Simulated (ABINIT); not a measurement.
# A GW chain in ABINIT: HgS (P3_221), part 2 of 3

Wanted: ground state, empty states, screening and self-energy for HgS (P3_221).

ABINIT 10.8.3; PBE and many-body steps on it, plane waves. Known limits of the many-body steps: not at the basis limit; screening head approximate; coarse k mesh.

So far. Step 2 (Ground state): The gap is indirect, with the least direct gap 0.013 eV higher.

### 3. Bands along the symmetry lines

Level of this step: DFT, PBE with spin-orbit coupling, plane waves, norm-conserving pseudopotentials (ABINIT).

The cheap functional maps the bands first; the places of the edges decide which points the dearer methods must see.

Contents of run.abi:

```
acell 3*1.0 Angstrom
rprim 
  4.430708136521 0.000000000020 0.000000000000
  -2.215354068278 3.837105802972 0.000000000000
  0.000000000000 0.000000000000 9.745591000000
ntypat 2
znucl 80 16
natom 6
typat 1 1 1 2 2 2
xred 
  0.241550000000 0.000000000000 0.666666666667
  0.758450000000 0.758450000000 -0.000000000000
  0.000000000000 0.241550000000 0.333333333333
  0.543488000000 0.000000000000 0.166666666667
  0.456512000000 0.456512000000 0.500000000000
  0.000000000000 0.543488000000 0.833333333333
pp_dirpath "pseudos"
pseudos "Hg.upf, S.upf"
ecut 29
nspinor 2
iscf -2
irdden 1
kptopt 0
nkpt 39
kpt 
  0.00000000 0.00000000 0.00000000
  0.12500000 0.00000000 0.00000000
  0.25000000 0.00000000 0.00000000
  0.37500000 0.00000000 0.00000000
  0.50000000 0.00000000 0.00000000
  0.45833333 0.08333333 0.00000000
  0.41666666 0.16666666 0.00000000
  0.37500000 0.25000000 0.00000000
  0.33333333 0.33333333 0.00000000
  0.25000000 0.25000000 0.00000000
  0.16666666 0.16666666 0.00000000
  0.08333333 0.08333333 0.00000000
  0.00000000 0.00000000 0.00000000
  0.00000000 0.00000000 0.12500000
  0.00000000 0.00000000 0.25000000
  0.00000000 0.00000000 0.37500000
  0.00000000 0.00000000 0.50000000
  0.12500000 0.00000000 0.50000000
  0.25000000 0.00000000 0.50000000
  0.37500000 0.00000000 0.50000000
  0.50000000 0.00000000 0.50000000
  0.45833333 0.08333333 0.50000000
  0.41666666 0.16666666 0.50000000
  0.37500000 0.25000000 0.50000000
  0.33333333 0.33333333 0.50000000
  0.25000000 0.25000000 0.50000000
  0.16666666 0.16666666 0.50000000
  0.08333333 0.08333333 0.50000000
  0.00000000 0.00000000 0.50000000
  0.50000000 0.00000000 0.50000000
  0.50000000 0.00000000 0.37500000
  0.50000000 0.00000000 0.25000000
  0.50000000 0.00000000 0.12500000
  0.50000000 -0.00000000 0.00000000
  0.33333333 0.33333333 0.50000000
  0.33333333 0.33333333 0.37500000
  0.33333333 0.33333333 0.25000000
  0.33333333 0.33333333 0.12500000
  0.33333333 0.33333333 0.00000000
istwfk *1
nband 94
nbdbuf 6
tolwfr 1e-08
nstep 40
prtwf 0
prtvol 0
indata_prefix "in"
outdata_prefix "out"
tmpdata_prefix "tmp"
```

Launch:

```bash
$ OMP_NUM_THREADS=1 mpirun -n 4 abinit run.abi > log
```

Numbers of over 12 decimals in the logs are rounded to 6 here.

What it wrote:

```text
.Version 10.8.3 of ABINIT. v10.8.2 released Aug 2026.

 Symmetries : space group P3_2 2 1 (#154); Bravais hP (primitive hexag.)
[... echo of the input left out ...]
== DATASET  1 ==================================================================
-   mpi_nproc: 4, omp_nthreads: 1 (-1 if OMP is not activated)

--- !DatasetInfo
iteration_state: {dtset: 1, }
dimensions: {natom: 6, nkpt: 39, mband: 94, nsppol: 1, nspinor: 2, nspden: 1, mpw: 8400, }
cutoff_energies: {ecut:  29.0, pawecutdg:  -1.0, }
electrons: {nelect:   7.80000000E+01, charge:   0.00000000E+00, occopt:   1.00000000E+00, tsmear:   1.00000000E-02, }

 Real(R)+Recip(G) space primitive vectors, cartesian coordinates (Bohr,Bohr^-1):
 R(1)=  8.3728249  0.0000000  0.0000000  G(1)=  0.1194340  0.0689553  0.0000000
 R(2)= -4.1864125  7.2510791  0.0000000  G(2)=  0.0000000  0.1379105  0.0000000
 R(3)=  0.0000000  0.0000000 18.4164979  G(3)=  0.0000000  0.0000000  0.0542991
 Unit cell volume ucvol=  1.1181027E+03 bohr^3
 Angles (23,13,12)=  9.00000000E+01  9.00000000E+01  1.20000000E+02 degrees

 getcut: wavevector=  0.0000  0.0000  0.0000  ngfft=  45  45  90
         ecut(hartree)=     29.000   => boxcut(ratio)=   2.01591

--- Pseudopotential description ------------------------------------------------
- Hg Generated using ONCVPSP code by D. R. Hamann
- 80.00000  20.00000  180423                  znucl, zion, pspdat
12 -101130 3 -1 1246                          pspcod,pspxc,lmax,lloc,mmax
     nproj     2     4     4     2
     spin-orbit psp
        nprojso     4     4     2
  pspatm : epsatm=   30.48120905
         --- l  ekb(1:nproj) -->
             0    1.991092   14.300280
             1    5.701179    0.708023   -0.033864    0.001968
             2    2.098444    0.087536   -0.054224    0.000255
             3    0.925547    0.000749
  spin-orbit 1    2.475323    0.688254    0.041701   -0.015145
  spin-orbit 2    0.244659    0.119418    0.013895   -0.002776
  spin-orbit 3   -0.022758    0.010154
 pspatm: atomic psp has been read  and splines computed

- S Generated using ONCVPSP code by D. R. Hamann
- 16.00000   6.00000  180416                  znucl, zion, pspdat
12 -101130 2 -1 1146                          pspcod,pspxc,lmax,lloc,mmax
     nproj     2     3     2     0
     spin-orbit psp
        nprojso     3     3     0
  pspatm : epsatm=    9.02154350
         --- l  ekb(1:nproj) -->
             0    0.574336    6.763597
             1    3.228904    0.888476    0.000329
[...]
spin-orbit 1    0.096764   -0.027776    0.009511
  spin-orbit 2    0.001615    0.000361   -0.000189
 pspatm: atomic psp has been read  and splines computed

--------------------------------------------------------------------------------

================================================================================
 prteigrs : about to open file out_EIG
[...]
Non-SCF case, kpt    3 (  0.25000  0.00000  0.00000), residuals and eigenvalues=
[...]
Non-SCF case, kpt   38 (  0.33333  0.33333  0.12500), residuals and eigenvalues=
[...]
Non-SCF case, kpt   39 (  0.33333  0.33333  0.00000), residuals and eigenvalues=
[...]
--- !ResultsGS
iteration_state: {dtset: 1, }
comment   : Summary of ground state results
lattice_vectors:
- [  8.3728249,   0.0000000,   0.0000000, ]
- [ -4.1864125,   7.2510791,   0.0000000, ]
- [  0.0000000,   0.0000000,  18.4164979, ]
lattice_lengths: [   8.37282,    8.37282,   18.41650, ]
lattice_angles: [ 90.000,  90.000, 120.000, ] # degrees, (23, 13, 12)
lattice_volume:   1.1181027E+03
convergence: {deltae:  0.000E+00, res2:  0.000E+00, residm:  9.992E-09, diffor:  0.000E+00, }
etotal    :  -5.33724840E+02
entropy   :   0.00000000E+00
fermie    :   1.34035158E-01
cartesian_stress_tensor: null
pressure_GPa: null
xred      :
- [  2.4155E-01,   1.2024E-28,   6.6667E-01, Hg]
- [  7.5845E-01,   7.5845E-01,   0.0000E+00, Hg]
- [ -4.5290E-18,   2.4155E-01,   3.3333E-01, Hg]
- [  5.4349E-01,   1.2024E-28,   1.6667E-01,  S]
- [  4.5651E-01,   4.5651E-01,   5.0000E-01,  S]
- [ -4.5290E-18,   5.4349E-01,   8.3333E-01,  S]
cartesian_forces: null
force_length_stats: {min: null, max: null, mean: null, }

 Integrated electronic density in atomic spheres:
 ------------------------------------------------
 Atom  Sphere_radius  Integrated_density
[...]
================================================================================

 ----iterations are completed or convergence reached----

 Mean square residual over all n,k,spin=   54.124E-10; max=  99.922E-10
 reduced coordinates (array xred) for    6 atoms
[...]
0.456512000000      0.456512000000      0.500000000000
      -0.000000000000      0.543488000000      0.833333333333

 cartesian coordinates (angstrom) at end:
[...]
5      1.011336     1.751685     4.872795
    6     -1.204018     2.085421     8.121326
 length scales=  1.889726125908  1.889726125908  1.889726125908 bohr
              =  1.000000000000  1.000000000000  1.000000000000 angstroms
 prteigrs : about to open file out_EIG
 Eigenvalues (hartree) for nkpt=  39  k points:
 kpt#   1, nband= 94, wtk=  1.00000, kpt=  0.0000  0.0000  0.0000 (reduced coord)
[...]
kpt#   2, nband= 94, wtk=  1.00000, kpt=  0.1250  0.0000  0.0000 (reduced coord)
[...]
kpt#   3, nband= 94, wtk=  1.00000, kpt=  0.2500  0.0000  0.0000 (reduced coord)
[...]
kpt#  38, nband= 94, wtk=  1.00000, kpt=  0.3333  0.3333  0.1250 (reduced coord)
[...]
0.32643    0.33491    0.35801    0.36899    0.37395    0.37700
 kpt#  39, nband= 94, wtk=  1.00000, kpt=  0.3333  0.3333  0.0000 (reduced coord)
[...]
0.10398    0.10398    0.11163    0.11228    0.11228    0.11381    0.23687    0.23687
   0.23931    0.24190    0.24401    0.24401    0.31722    0.31722    0.32299    0.32299
   0.32879    0.33564    0.36159    0.37054    0.37191    0.37319

== END DATASET(S) ==============================================================
================================================================================

 -outvars: echo values of variables after computation  --------
            nband          94
             nkpt          39
          spgroup         154
 [... the other variables as echoed above ...]

 Calculation completed.
```

Wall time 7.6 min (4 MPI ranks of AMD EPYC 9R45, shared host); peak memory 1.4 GiB.

Numbers from this step:

| Item | Value |
| --- | --- |
| gap | 1.674 eV |
| k of the valence top | 0, 0, 0.25 |
| k of the conduction bottom | 0, 0, 0 |
| least direct gap | 1.701 eV |

The gap is 1.674 eV, −0.014 eV from the run before at this level.

The electronic bands at the labelled points (eV, zero at the top of the highest filled band):

```
    point  band 75  band 76  band 77  band 78  band 79  band 80  band 81  band 82
        Γ    -0.04    -0.04    -0.03    -0.03     1.67     1.67     3.35     3.35
  halfway    -0.41    -0.39    -0.20    -0.15     2.42     2.43     3.19     3.24
        M    -0.53    -0.53    -0.41    -0.41     2.20     2.20     3.09     3.09
  halfway    -0.70    -0.69    -0.58    -0.56     2.43     2.43     2.99     3.02
        K    -0.62    -0.61    -0.61    -0.56     2.78     2.78     2.85     2.92
  halfway    -0.74    -0.71    -0.24    -0.17     2.67     2.68     3.14     3.16
        Γ    -0.04    -0.04    -0.03    -0.03     1.67     1.67     3.35     3.35
  halfway    -0.08    -0.05    -0.01     0.00     1.87     1.92     3.01     3.05
        A    -0.02    -0.02    -0.01    -0.01     2.41     2.41     2.46     2.46
  halfway    -0.45    -0.43    -0.23    -0.19     2.58     2.62     2.85     2.88
        L    -0.48    -0.48    -0.46    -0.46     2.32     2.32     3.01     3.01
  halfway    -0.80    -0.79    -0.46    -0.46     2.64     2.64     2.99     3.04
        H    -1.31    -1.31    -0.53    -0.53     3.01     3.01     3.34     3.36
  halfway    -0.56    -0.54    -0.36    -0.32     2.65     2.66     2.92     2.92
        A    -0.02    -0.02    -0.01    -0.01     2.41     2.41     2.46     2.46
jump to L    -0.48    -0.48    -0.46    -0.46     2.32     2.32     3.01     3.01
  halfway    -0.53    -0.53    -0.43    -0.41     2.42     2.47     2.64     2.72
        M    -0.53    -0.53    -0.41    -0.41     2.20     2.20     3.09     3.09
jump to H    -1.31    -1.31    -0.53    -0.53     3.01     3.01     3.34     3.36
  halfway    -1.03    -0.97    -0.49    -0.46     2.86     2.96     2.99     3.08
        K    -0.62    -0.61    -0.61    -0.56     2.78     2.78     2.85     2.92
```

### 4. Empty states on the mesh, 3×3×1 mesh, 276 bands

The sums over transitions need many empty states on a uniform mesh; this step solves for them.

Contents of run.abi:

```
acell 3*1.0 Angstrom
rprim 
  4.430708136521 0.000000000020 0.000000000000
  -2.215354068278 3.837105802972 0.000000000000
  0.000000000000 0.000000000000 9.745591000000
ntypat 2
znucl 80 16
natom 6
typat 1 1 1 2 2 2
xred 
  0.241550000000 0.000000000000 0.666666666667
  0.758450000000 0.758450000000 -0.000000000000
  0.000000000000 0.241550000000 0.333333333333
  0.543488000000 0.000000000000 0.166666666667
  0.456512000000 0.456512000000 0.500000000000
  0.000000000000 0.543488000000 0.833333333333
pp_dirpath "pseudos"
pseudos "Hg.upf, S.upf"
ecut 29
nspinor 2
ngkpt 3 3 1
nshiftk 1
shiftk 0 0 0
kptopt 1
chksymbreak 0
iscf -2
irdden 1
istwfk *1
nband 276
nbdbuf 24
tolwfr 1e-09
nstep 60
prtvol 0
indata_prefix "in"
outdata_prefix "out"
tmpdata_prefix "tmp"
```

Launch:

```bash
$ OMP_NUM_THREADS=1 mpirun -n 3 abinit run.abi > log
```

What it wrote:

```text
.Version 10.8.3 of ABINIT. v10.8.2 released Aug 2026.

 Symmetries : space group P3_2 2 1 (#154); Bravais hP (primitive hexag.)
[... echo of the input left out ...]
== DATASET  1 ==================================================================
-   mpi_nproc: 3, omp_nthreads: 1 (-1 if OMP is not activated)

--- !DatasetInfo
iteration_state: {dtset: 1, }
dimensions: {natom: 6, nkpt: 3, mband: 276, nsppol: 1, nspinor: 2, nspden: 1, mpw: 8400, }
cutoff_energies: {ecut:  29.0, pawecutdg:  -1.0, }
electrons: {nelect:   7.80000000E+01, charge:   0.00000000E+00, occopt:   1.00000000E+00, tsmear:   1.00000000E-02, }

 Real(R)+Recip(G) space primitive vectors, cartesian coordinates (Bohr,Bohr^-1):
 R(1)=  8.3728249  0.0000000  0.0000000  G(1)=  0.1194340  0.0689553  0.0000000
 R(2)= -4.1864125  7.2510791  0.0000000  G(2)=  0.0000000  0.1379105  0.0000000
 R(3)=  0.0000000  0.0000000 18.4164979  G(3)=  0.0000000  0.0000000  0.0542991
 Unit cell volume ucvol=  1.1181027E+03 bohr^3
 Angles (23,13,12)=  9.00000000E+01  9.00000000E+01  1.20000000E+02 degrees

 getcut: wavevector=  0.0000  0.0000  0.0000  ngfft=  45  45  90
         ecut(hartree)=     29.000   => boxcut(ratio)=   2.01591

--- Pseudopotential description ------------------------------------------------
- Hg Generated using ONCVPSP code by D. R. Hamann
- 80.00000  20.00000  180423                  znucl, zion, pspdat
12 -101130 3 -1 1246                          pspcod,pspxc,lmax,lloc,mmax
     nproj     2     4     4     2
     spin-orbit psp
        nprojso     4     4     2
  pspatm : epsatm=   30.48120905
         --- l  ekb(1:nproj) -->
             0    1.991092   14.300280
             1    5.701179    0.708023   -0.033864    0.001968
             2    2.098444    0.087536   -0.054224    0.000255
             3    0.925547    0.000749
  spin-orbit 1    2.475323    0.688254    0.041701   -0.015145
  spin-orbit 2    0.244659    0.119418    0.013895   -0.002776
  spin-orbit 3   -0.022758    0.010154
 pspatm: atomic psp has been read  and splines computed

- S Generated using ONCVPSP code by D. R. Hamann
- 16.00000   6.00000  180416                  znucl, zion, pspdat
12 -101130 2 -1 1146                          pspcod,pspxc,lmax,lloc,mmax
     nproj     2     3     2     0
     spin-orbit psp
        nprojso     3     3     0
  pspatm : epsatm=    9.02154350
         --- l  ekb(1:nproj) -->
             0    0.574336    6.763597
             1    3.228904    0.888476    0.000329
[...]
spin-orbit 1    0.096764   -0.027776    0.009511
  spin-orbit 2    0.001615    0.000361   -0.000189
 pspatm: atomic psp has been read  and splines computed

--------------------------------------------------------------------------------

================================================================================
 prteigrs : about to open file out_EIG
 Non-SCF case, kpt    1 (  0.00000  0.00000  0.00000), residuals and eigenvalues=
  3.14E-10  9.21E-10  4.16E-10  5.73E-10  5.55E-10  8.91E-10  1.94E-10  3.79E-10
  1.97E-10  3.69E-10  2.56E-10  9.66E-10  6.35E-10  9.76E-10  7.49E-10  8.73E-10
  7.02E-10  8.84E-10  1.92E-10  8.42E-10  7.49E-10  9.05E-10  1.97E-10  8.04E-10
[...]
1.51E-04  2.29E-04  5.10E-05  1.23E-04
 -4.0501E+00 -4.0501E+00 -4.0501E+00 -4.0501E+00 -4.0501E+00 -4.0501E+00
 -2.6531E+00 -2.6531E+00 -2.6531E+00 -2.6531E+00 -2.6531E+00 -2.6531E+00
 -1.9839E+00 -1.9839E+00 -1.9839E+00 -1.9839E+00 -1.9838E+00 -1.9838E+00
[...]
1.4288E+00  1.4288E+00  1.4300E+00  1.4300E+00  1.4589E+00  1.4590E+00
  1.4595E+00  1.4604E+00  1.4684E+00  1.4695E+00  1.4740E+00  1.4752E+00
 prteigrs : prtvol=0 or 1, do not print more k-points.

--- !ResultsGS
iteration_state: {dtset: 1, }
comment   : Summary of ground state results
lattice_vectors:
- [  8.3728249,   0.0000000,   0.0000000, ]
- [ -4.1864125,   7.2510791,   0.0000000, ]
- [  0.0000000,   0.0000000,  18.4164979, ]
lattice_lengths: [   8.37282,    8.37282,   18.41650, ]
lattice_angles: [ 90.000,  90.000, 120.000, ] # degrees, (23, 13, 12)
lattice_volume:   1.1181027E+03
convergence: {deltae:  0.000E+00, res2:  0.000E+00, residm:  9.989E-10, diffor:  0.000E+00, }
etotal    :  -5.33724840E+02
entropy   :   0.00000000E+00
fermie    :   1.34035158E-01
cartesian_stress_tensor: null
pressure_GPa: null
xred      :
- [  2.4155E-01,   1.2024E-28,   6.6667E-01, Hg]
- [  7.5845E-01,   7.5845E-01,   0.0000E+00, Hg]
- [ -4.5290E-18,   2.4155E-01,   3.3333E-01, Hg]
- [  5.4349E-01,   1.2024E-28,   1.6667E-01,  S]
- [  4.5651E-01,   4.5651E-01,   5.0000E-01,  S]
- [ -4.5290E-18,   5.4349E-01,   8.3333E-01,  S]
cartesian_forces: null
force_length_stats: {min: null, max: null, mean: null, }

 Integrated electronic density in atomic spheres:
 ------------------------------------------------
 Atom  Sphere_radius  Integrated_density
[...]
================================================================================

 ----iterations are completed or convergence reached----

 Mean square residual over all n,k,spin=   52.288E-11; max=  99.891E-11
 reduced coordinates (array xred) for    6 atoms
[...]
0.456512000000      0.456512000000      0.500000000000
      -0.000000000000      0.543488000000      0.833333333333

 cartesian coordinates (angstrom) at end:
    1      1.070238     4.83e-12     6.497061
[...]
6     -1.204018     2.085421     8.121326
 length scales=  1.889726125908  1.889726125908  1.889726125908 bohr
              =  1.000000000000  1.000000000000  1.000000000000 angstroms
 prteigrs : about to open file out_EIG
 Eigenvalues (hartree) for nkpt=   3  k points:
 kpt#   1, nband=276, wtk=  0.11111, kpt=  0.0000  0.0000  0.0000 (reduced coord)
[...]
1.39955    1.39955    1.40325    1.40325    1.42250    1.42250    1.42428    1.42428
   1.42878    1.42878    1.43002    1.43002    1.45893    1.45902    1.45955    1.46036
   1.46842    1.46950    1.47396    1.47523
 prteigrs : prtvol=0 or 1, do not print more k-points.

== END DATASET(S) ==============================================================
================================================================================

 -outvars: echo values of variables after computation  --------
            nband         276
             nkpt           3
          spgroup         154
 [... the other variables as echoed above ...]

 Calculation completed.
```

Elapsed: 4.6 min, on 3 MPI ranks; peak memory 0.56 GiB.

This step gave:

| Property | Result |
| --- | --- |
| gap | 1.701 eV |
| k of the valence top | 0, 0, 0 |
| k of the conduction bottom | 0, 0, 0 |
| least direct gap | 1.701 eV |
| k points computed | 3 |
| lowest point of the top converged band, above the valence top | 33.36 eV |

On this mesh the gap is 1.701 eV.

(Part 2 of 3 ends here.)

[Paths, hosts, dates, memory and timing lines, banners, echoed tables and standing remarks are left out of the program output.]

[Logs are printed without paths, hosts, clocks, repeated set-up lines and the standing remarks that a program may print on its own settings, such as how far it seeks lower states.]

[Runs of the session that timed out or met a known fault of the program may be left out.]

[Hosts, paths, dates, database ids (printed as entryN), source tags and the programs' standing remarks are cut or masked in the printed files.]

[G0W0 gaps are taken among the corrected bands and points alone; a level outside them can change the order at an edge.]

[Where the unnamed code stands beside ABINIT at settings called matched, ABINIT's density can come from a denser mesh and the files from another edition; pairs whose starting gaps differed by over 0.03 eV were left out, so agreement reads better than it is.]
